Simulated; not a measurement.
# H_i (antibonding, by N) (−1) in a 54-atom cell of GaN (F-43m), part 2 of 2

One charge state (−1) of a hydrogen interstitial in GaN (F-43m), run in a cell of 54 host atoms with 1 H put in.

Plane-wave PAW DFT, r2SCAN; relaxation and single points of a defect supercell at fixed charge in a uniform background.

So far: Set-up; Geometry, r2SCAN.

## Step 3: Levels and charges at this geometry

Level of this step: plane-wave PAW DFT, r2SCAN; single point of a charged defect supercell on the structure relaxed with r2SCAN; PAW set soft_1.

This run also reports how far each state near the gap is spread.

File qm1.point/input.yaml:

```yaml
crystal:
  checkpoint: "../qm1.relax.run"
  host: checkpoint
total_charge: -1
basis:
  ecutwfc: 500
  xc_grid: 2
hamiltonian:
  xc: r2scan
  pseudopotentials: { kind: paw, paw: { folder: soft_1 } }
kpoints:
  mp_grid: { grid: [2, 2, 2], shift: [0.5, 0.5, 0.5] }
scf:
  occupations: { method: fixed }
  max_iter: 100
output:
  forces: true
  eigenvalues: true
  charged_corrections:
    epsilon: 6.0
    static_epsilon: 10.56
    defect_position: [0.460716, 0.460716, 0.284518]
  eigenstates: { localisation: true }
  populations: true
  band_densities: [{ bands: [v1, v1] }, { bands: [c1, c1] }]
  write_density: true
  write_potential: true
  volumetric_format: npy
  elf: true
checkpoint:
  read: "../qm1.relax.run"
  write: "../qm1.point.run"
  compress: false
  write_wavefunctions: false
  write_every: 100000
```

Started as:

```bash
$ dft run input.yaml --threads 4 --pin off --max-ram 7536MiB --backend cpu --events-out ev --progress --plain --runs-dir out
```

Numbers of over 12 decimals in the logs are rounded to 6 here.

The program printed:

```text
[...]
crystal.checkpoint: the structure is that of <dir>, a `relax` run, at its step 15: its result, under r2scan at a charge of -1 e; 55 atoms read, 0 with a starting moment; crystal.structure_sha256 for this input is
[...]
Crystal: 55 atoms, lattice volume = 671.321 Å³
Basis set: ecut = 500 eV, 16889 PW (Γ), exchange–correlation on 144×144×144 points (8 copies of the dense FFT grid, shifted against one another)
Bands: 299, of which v1, the nominal top of the filled ones, is band 244 counted from 1 (243 counted from 0)
Symmetry: 1 space group operations
[...]
k-points: 4 of 8 (time reversal used)
[...]
SCF iter   1: F=—  HF=-112761.866699 eV  |F-HF|=—  |Δ(HF+E_count)|=         —  Δρ=9.05e-7  dr2=7.21e-9  dr2_τ=2.31e-10  ethr=4.67e-12  ⟨swp⟩=3.0  Hψ=2942  notcnv=0
[...]
SCF iter   2: F=-112761.866699 eV  HF=-112761.866699 eV  |F-HF|=2.62e-10  |Δ(HF+E_count)|=  5.53e-10  Δρ=5.91e-7  dr2=3.16e-9  dr2_τ=4.24e-11  ethr=1.48e-12  ⟨swp⟩=6.0  Hψ=5527  notcnv=0
SCF 1 converged in 2 iterations: F = -112761.866699 eV  dr2 = 3.16e-9
[...]
SCF converged after 2 iterations
Free energy (F): -112761.866699 eV
[...]
Internal energy: -112761.866699 eV  (E = F + TS)
E sigma→0 (E₀):  -112761.866699 eV
Fermi energy:    10.909460 eV
[...]
--- Forces (eV/Å), atoms counted from 1 ---
  atom   1  Ga    -0.00046533    -0.00048094    -0.00005386
  atom   2  N      0.00016018     0.00015683     0.00034007
  [... 23 atoms left out ...]
  atom  26  N      0.00092645     0.00043831     0.00173123
  atom  27  Ga    -0.00057046    -0.00110170    -0.00070556
  atom  28  N     -0.00414794    -0.00468011     0.00428568
  [... 2 atoms left out ...]
  atom  31  Ga    -0.00031016     0.00050029    -0.00014057
  atom  32  N     -0.00126480     0.00129247    -0.00144110
  atom  33  Ga     0.00109647     0.00012283     0.00073397
  [... 10 atoms left out ...]
  atom  44  N      0.00110180    -0.00148064    -0.00069188
  atom  45  Ga     0.00002591     0.00042106     0.00104007
  [... 3 atoms left out ...]
  atom  49  Ga    -0.00005969     0.00034327    -0.00056889
  [... 5 atoms left out ...]
  atom  55  H      0.00397756     0.00471296    -0.00458008
  max |Σ_I F_I| component: 5.20e-3 eV/Å
--- Charged-cell corrections in eV (Makov–Payne, q = -1.000 e, ε = 6.000 of the electrons, 10.560 with the ions) ---
[...]
E_corr1          = +0.395822  (monopole, q²α_M/2εL)
  F Makov-Payne    = n/a  (the rows are of the electrons' constant alone; dft place-levels tells what screens the charge)
[...]
--- Band table (eV) ---
[...]
[... further k-points left out ...]
--- Löwdin populations: 55 sites ---
  site symbol       q [e]
     0     Ga     12.2084
     1      N      5.7927
  [... 23 atoms left out ...]
    25      N      5.8015
    26     Ga     12.2091
    27      N      5.7637
  [... 2 atoms left out ...]
    30     Ga     12.2225
    31      N      5.8017
    32     Ga     12.2119
  [... 10 atoms left out ...]
    43      N      5.8017
    44     Ga     12.2119
  [... 3 atoms left out ...]
    48     Ga     12.2231
  [... 5 atoms left out ...]
    54      H      0.7311
  spilling = 0.001718 (of n_electrons = 488.000000)
--- Band densities, each state counted as filled ---
  window                                       electrons  max residual (eV)  cut levels
  bands: [v1, v1]                               2.000000             2.6e-9           0
  bands: [c1, c1]                               2.000000             1.1e-5           0
```

Wall time 66 s (4 threads of Arm Neoverse V1, shared host); peak memory 4.5 GiB; 4.2 min of CPU time.

States next to the filling edge at the first k-point, on the run's own zero (eigenstates.tsv). The participation number counts the atoms that a state is spread over, of 55; bands count from 0.

| spin | band | energy (eV) | occupation | participation | largest share on | share |
| --- | --- | --- | --- | --- | --- | --- |
| both | 238 | 7.557 | 2.00 | 26.5 | N32 | 0.09 |
| both | 239 | 7.710 | 2.00 | 28.2 | N26 | 0.10 |
| both | 240 | 7.723 | 2.00 | 33.5 | N12 | 0.05 |
| both | 241 | 8.046 | 2.00 | 33.9 | N18 | 0.04 |
| both | 242 | 8.120 | 2.00 | 32.4 | N12 | 0.05 |
| both | 243 | 10.293 | 2.00 | 35.1 | Ga29 | 0.10 |
| both | 244 | 11.179 | 0.00 | 10.4 | Ga29 | 0.28 |
| both | 245 | 12.199 | 0.00 | 51.7 | Ga27 | 0.03 |
| both | 246 | 12.576 | 0.00 | 41.2 | Ga45 | 0.05 |
| both | 247 | 12.579 | 0.00 | 49.2 | Ga37 | 0.03 |
| both | 248 | 12.673 | 0.00 | 48.5 | Ga5 | 0.03 |

Under r2SCAN at the first k-point of a 2×2×2 shifted mesh, the highest filled state is spread over 35 of 55 atoms, and the lowest empty one, 0.89 eV above it, is spread over 10 of 55 atoms.

Löwdin populations of the atoms near the centre, and their excess over far atoms of the same element, which can also hold differences between inequivalent host sites (the log counts sites from 0):

| atom | distance from the centre (Å) | electrons | excess |
| --- | --- | --- | --- |
| N28 | 0.33 | 5.764 | -0.028 |
| H55 | 0.69 | 0.731 | - |
| Ga33 | 2.00 | 12.212 | 0.001 |
| Ga45 | 2.00 | 12.212 | 0.001 |
| Ga27 | 2.00 | 12.209 | -0.002 |
| N32 | 2.52 | 5.802 | 0.010 |
| N26 | 2.53 | 5.801 | 0.010 |
| N44 | 2.53 | 5.802 | 0.010 |

Smooth density of the highest filled band in the ac plane at fractional y = 0.461, through the centre, with atoms of N and H within 0.45 Å of it.

Ten even steps from '_' (0.00 Å⁻³) to '@' (0.14 Å⁻³), each cell a mean:
```
________________________________________________________
________________________________________________________
________________________________________________________
..__________________....______________________________..
..____________________....____________________________..
..__::..__________..::....______________________________
__..++++..__________==++::______________________________
____::--..____....____::::______________________________
____________..--==::..__________________________________
____________::==****--..________________________________
____________..--++**++--..______________________________
____________..::--====--::..____________________________
__________________........______________________________
________________________________________________________
____________________::++==..____________________________
____________________::##@@==..__________________________
______________________......____________________________
________________________..::..__________________________
__________________________::--..________________________
__________________________..::..________________________
________________________________________________________
________________________________________________________
______________________..__________________..____________
________________________________________________________
```
Columns run along a (9.8 Å), rows up along c (9.8 Å). Atoms in or near the plane, at fractional coordinates: N at (0.08, 0.09), N at (0.08, 0.42), N at (0.08, 0.76), N at (0.42, 0.08), N at (0.45, 0.33), N at (0.42, 0.76), N at (0.76, 0.08), N at (0.75, 0.42), N at (0.75, 0.75), H at (0.49, 0.20).

Smooth density of the lowest empty band in the ac plane at fractional y = 0.461, through the centre, with atoms of N and H within 0.45 Å of it.

Values in units of 1e-2 Å⁻³, 13 rows by 16 columns, each cell a mean:
```
0.1 0.0 0.1 0.0 0.1 0.1 0.0 0.1 0.1 0.3 0.4 0.2 0.1 0.0 0.1 0.2
0.2 0.1 0.1 0.1 0.0 0.4 0.5 0.1 0.0 0.1 0.1 0.1 0.1 0.1 0.2 0.5
2.1 0.5 0.1 0.1 0.1 0.8 2.4 0.9 0.1 0.0 0.2 0.9 0.3 0.0 0.1 0.8
1.2 2.6 0.7 0.1 0.1 0.6 2.3 1.0 0.1 0.0 0.1 1.3 1.4 0.1 0.1 0.1
0.2 0.4 0.2 0.7 1.8 1.2 0.4 0.4 0.1 0.2 0.2 0.2 0.3 0.1 0.1 0.2
0.2 0.1 0.1 0.9 3.0 3.7 1.8 0.3 0.0 0.1 0.2 0.2 0.1 0.1 0.1 0.2
0.3 0.1 0.1 0.3 1.1 1.8 1.5 0.6 0.2 0.0 0.1 0.2 0.1 0.1 0.0 0.1
1.7 2.0 0.2 0.1 0.1 0.1 0.7 0.4 0.1 0.1 0.1 1.7 1.7 0.1 0.1 0.1
0.3 1.1 0.4 0.1 0.2 0.2 2.1 3.2 0.6 0.2 0.2 0.4 1.0 0.2 0.1 0.2
0.1 0.1 0.1 0.1 0.2 0.1 0.2 1.0 0.6 0.1 0.2 0.2 0.1 0.0 0.1 0.2
0.2 0.1 0.1 0.1 0.1 0.1 0.1 0.6 1.3 0.3 0.1 0.1 0.1 0.1 0.0 0.1
1.5 1.3 0.1 0.1 0.1 0.5 1.5 0.4 0.2 0.2 0.3 1.3 0.6 0.1 0.1 0.1
0.4 1.1 0.3 0.1 0.1 0.1 0.7 0.6 0.1 0.2 0.2 0.9 1.3 0.1 0.1 0.1
```
Columns run along a (9.8 Å), rows up along c (9.8 Å). Atoms in or near the plane, at fractional coordinates: N at (0.08, 0.09), N at (0.08, 0.42), N at (0.08, 0.76), N at (0.42, 0.08), N at (0.45, 0.33), N at (0.42, 0.76), N at (0.76, 0.08), N at (0.75, 0.42), N at (0.75, 0.75), H at (0.49, 0.20).

ELF in the ac plane at fractional y = 0.461, through the centre, with atoms of N and H within 0.45 Å of it. It is the smooth field of the valence electrons, not physical close to the nuclei.

Ten even steps from '_' (0.02) to '@' (0.94), each cell a mean:
```
::==++****==::....::--******++--......::++******==::....
......::::..............::::::............::::::........
--::..________..::----..________..::::::..__________::--
##**==..______::++**##++--______..--****++--______..--**
%%%%##++::____::++%%%%%%##==..__..==##%%%%##==..__..==##
%%######++..__..++%%##**####--....==##%%######==....--##
%%####%%##--....--**%%####%%**::..::**%%####%%##--..::++
++##%%%%##==::::::--**##%%%%**--....--**%%%%%%##==....::
::==++++==--::::--::::==++++==::......--++******==......
............::--====--::..................::::::........
::::..______::==++++++==..______..::--::..__________..::
****==..______..::::--::..______..==****++--________--++
%%%%##++::________......________..==##%%%%##==..____--**
%%######++::____::==++++++--..__..==##%%######==..__--**
%%####%%##==....--##%%%%%%%%++::..::**%%####%%##--..::++
++##%%%%%%++::..::**%%**==##%%++....--**%%%%%%##==....::
::==++****==::....--****--==##**::....::==****++--......
......::::..........::++##%%%%**::........::::::........
--::..________..::::....++@@@@**::..::::..__________..--
****==..______::==**++::..++%%##....==**++--..______--++
%%%%##++::____::++%%%%##==..::::__::**%%%%##==..____--**
%%######++::__::++%%######**::____--##%%######==..__--**
%%####%%##==....==##%%**##%%++::..::**%%####%%##--....++
++##%%%%%%++::..::++##%%%%%%**--....--**%%%%%%%%==::..::
```
Columns run along a (9.8 Å), rows up along c (9.8 Å). Atoms in or near the plane, at fractional coordinates: N at (0.08, 0.09), N at (0.08, 0.42), N at (0.08, 0.76), N at (0.42, 0.08), N at (0.45, 0.33), N at (0.42, 0.76), N at (0.76, 0.08), N at (0.75, 0.42), N at (0.75, 0.75), H at (0.49, 0.20).

From the caveats of place-levels on the r2SCAN run of this state at a 2×2×2 shifted mesh, each cut to its opening words:

- charge −1: it parts from the run at its places by a charge that spreads by about 1.8 Å along one vector (1.4 Å or more is wide), by its potential at epsilon 6, taken for [...]
- charge −1: a band-filling correction moves a carrier to the host's band edge, which changes its energy by -1.947 eV

## Step 4: Outcome

| Item | Value |
| --- | --- |
| charge | −1 |
| total moment | none, the run has no spin polarisation |
| energy gained in the first finished relaxation of this state as set up | 2.08 eV, from the start as set up |
| largest displacement from the places given at the start | 0.73 Å |
| neighbours of H55 | N 1.02, N 2.14, N 2.15, N 2.15, Ga 2.24, Ga 2.24, Ga 2.24 Å |
| highest filled state at the first k-point | spread over 35 of 55 atoms |
| lowest empty state at the first k-point | 0.89 eV above it, spread over 10 of 55 atoms |

**Reading.** At charge −1 the cell relaxes by 2.08 eV from its start (a figure that depends in part on that start) in its first finished relaxation; after the last one (r2SCAN) atoms stand up to 0.73 Å from the places given at the start; at the first k-point the highest filled state is spread over 35 of 55 atoms and the lowest empty one lies 0.89 eV above it. place-levels (r2SCAN) holds charge −1 at 0 μB (lowest) and 2 μB (0.31 eV over the lowest), and puts (0/−1) at 1.86 eV (with band filling) (no change of the lowest state) above the valence top, with a gap of 1.57 eV. The energy fell by 2.080 eV from the randomly displaced start; against the sites as typed, N28 ends farthest off, by 0.73 Å, once the mean shift is taken out. H55 ends 0.69 Å from where it was put, so the defect's name tells the start alone. Against a neutral run at the same places, place-levels reads the difference in charge as wide (1.80 Å where it is widest against the cell, wide from 1.39 Å); the carrier so read can be that of either run. Under r2SCAN at a 2×2×2 shifted mesh, the place-levels run that reads this state adds a band-filling term of -1.95 eV, which it does where it finds carriers beyond a band edge of the host. Limits: r2SCAN makes the gap too small and tends to spread out bound carriers.

[Logs are printed without paths, hosts, clocks, repeated set-up lines and the standing remarks that a program may print on its own settings, such as how far it seeks lower states.]

[Hosts, paths, dates, database ids (printed as entryN), source tags and the programs' standing remarks are cut or masked in the printed files.]

[A defect's name tells the site on which it was built; relaxed atoms can leave that site.]

[For some hosts the program warned that the k-mesh of the response run may be too coarse for force constants and the static dielectric constant; such warnings are not shown here.]
